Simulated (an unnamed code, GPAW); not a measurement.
# Cost against accuracy in the optics of AsN (model structure), part 2 of 2

How far do the settings move the optical read-outs of AsN (model structure)? The structure is a model built here, which may or may not match a known phase. The cell is first relaxed with the unnamed code.

GPAW 26.7.0; DFT, RPBE, plane-wave PAW (GPAW data sets), scalar-relativistic, RPA, optical limit.

So far. Step 9 (Fewer bands): The static polarisability goes from 2.48 to 2.44 Å. Step 10 (Coarser mesh, 16×16×1): Against step 4 (now k-mesh 16×16×1), the direct gap on the mesh goes from 2.58 eV to 2.61 eV.

### Step 11. Dielectric function on the coarser mesh, 16×16×1

The spectrum is a sum over the zone, so the mesh is the first thing to converge.

This step: DFT, RPBE, plane-wave PAW (GPAW data sets), scalar-relativistic, RPA, optical limit (GPAW 26.7.0).

Contents of df.py:

```python
from gpaw.response.df import DielectricFunction

df = DielectricFunction('full.gpw', frequencies={'type': 'nonlinear', 'domega0': 0.03, 'omega2': 8},
                        ecut=30,
                        eta=0.1,
                        nbands=30,
                        truncation='2D',
                        txt='df.txt')
for direction in ['x']:
    df.get_polarizability(xc='RPA', direction=direction, filename=f'df_{direction}.csv')
```

Command:

```
$ OMP_NUM_THREADS=1 python df.py
```

Read-outs, printed or worked out from the files:

```
static polarisability along x : 2.479 Å
```

The mesh misses the corner K of the hexagonal zone, so gaps read from it can be too wide where band edges lie there. The sum runs over mesh points 0.15 Å⁻¹ apart with no interpolation, so peaks are partly noise of the mesh and static values carry its error.

The absorbance of the free sheet has structure finer than the step of the table below, so its rows give means over 0.5 eV, whole bins alone (the curve runs from 0 to 17.9 eV). Peaks (eV: height): base run 4.07: 8.86, 5.71: 19.5, 9.02: 8.96; dielectric function on the coarser mesh, 16×16×1 4.02: 8.98, 5.32: 17.0, 5.92: 21.1, 9.02: 9.35.

The runs together. The absorbance of the free sheet by photon energy; means over each step:

```
photon energy (eV)  base run (%)  dielectric function on the coarser mesh, 16×16×1 (%)
               0.5       0.00410                                               0.00410
               1.0        0.0175                                                0.0175
               1.5        0.0499                                                0.0499
               2.0         0.150                                                 0.150
               2.5          1.32                                                  1.28
               3.0          3.30                                                  3.32
               3.5          4.84                                                  4.90
               4.0          7.52                                                  7.30
               4.5          3.94                                                  3.98
               5.0          6.52                                                  7.11
               5.5          17.3                                                  15.8
               6.0          16.0                                                  18.1
               6.5          13.1                                                  11.7
               7.0          11.0                                                  11.4
               7.5          9.49                                                  9.66
               8.0          8.17                                                  7.67
               8.5          6.84                                                  7.26
               9.0          7.70                                                  7.64
               9.5          5.50                                                  5.46
              10.0          5.32                                                  5.12
              10.5          4.71                                                  4.87
              11.0          4.46                                                  4.71
              11.5          4.13                                                  3.61
              12.0          3.36                                                  3.82
              12.5          3.55                                                  3.33
              13.0          3.00                                                  3.07
              13.5          2.54                                                  2.54
              14.0          3.28                                                  3.20
              14.5          3.34                                                  3.45
              15.0          3.16                                                  3.11
              15.5          3.51                                                  3.51
              16.0          3.26                                                  3.21
              16.5          2.44                                                  2.54
              17.0          2.77                                                  2.69
              17.5          2.78                                                  2.80
```

The static polarisability stays at 2.48 Å.

### Step 12. The ladder

Missteps, static runs and runs along another axis are left out of this table.

Results by setting:

| no. | run | static polarisability along x (Å) |
| --- | --- | --- |
| 1 | dielectric function, RPA | 2.479 |
| 2 | broadening, 0.3 eV | 2.470 |
| 3 | scissors of 1.5 eV | 1.938 |
| 4 | fewer bands | 2.438 |
| 5 | dielectric function on the coarser mesh, 16×16×1 (k not converged) | 2.479 |

### Step 13. Summary of results

```json
{
 "static polarisability along x": "2.48 Å",
 "strongest absorbance peak": "5.70 eV",
 "peak absorbance": "19.6 %"
}
```

**Reading.** The static polarisability moves most in “scissors of 1.5 eV” (-22 %) and “fewer bands” (-2 %). It changes by under 1 % in “broadening, 0.3 eV” and “dielectric function on the coarser mesh, 16×16×1”. In the base run the highest peak of the absorbance is 19.6 % of normally incident light, at 5.70 eV (E ∥ x, up to 18 eV). Across the runs of step 12 the static polarisability along x runs from 1.94 Å (scissors of 1.5 eV) to 2.48 Å (dielectric function on the coarser mesh, 16×16×1 (k not converged)). Excitons and phonon-assisted transitions are missing; RPBE gaps are as a rule too small, which pulls the onset down and the polarisability up. The sum runs over mesh points, so small or evenly spaced maxima can still be ripples of the mesh. The curves end at 18 eV, about where the summed bands run out. GPAW gives the polarisability directly, with the Coulomb interaction cut off across the sheet.

[Machine, clock and banner lines and Python warnings are left out of the logs.]

[Logs are printed without paths, hosts, clocks, repeated set-up lines and the standing remarks that a program may print on its own settings, such as how far it seeks lower states.]

[Hosts, paths, dates, database ids (printed as entryN), source tags and the programs' standing remarks are cut or masked in the printed files.]
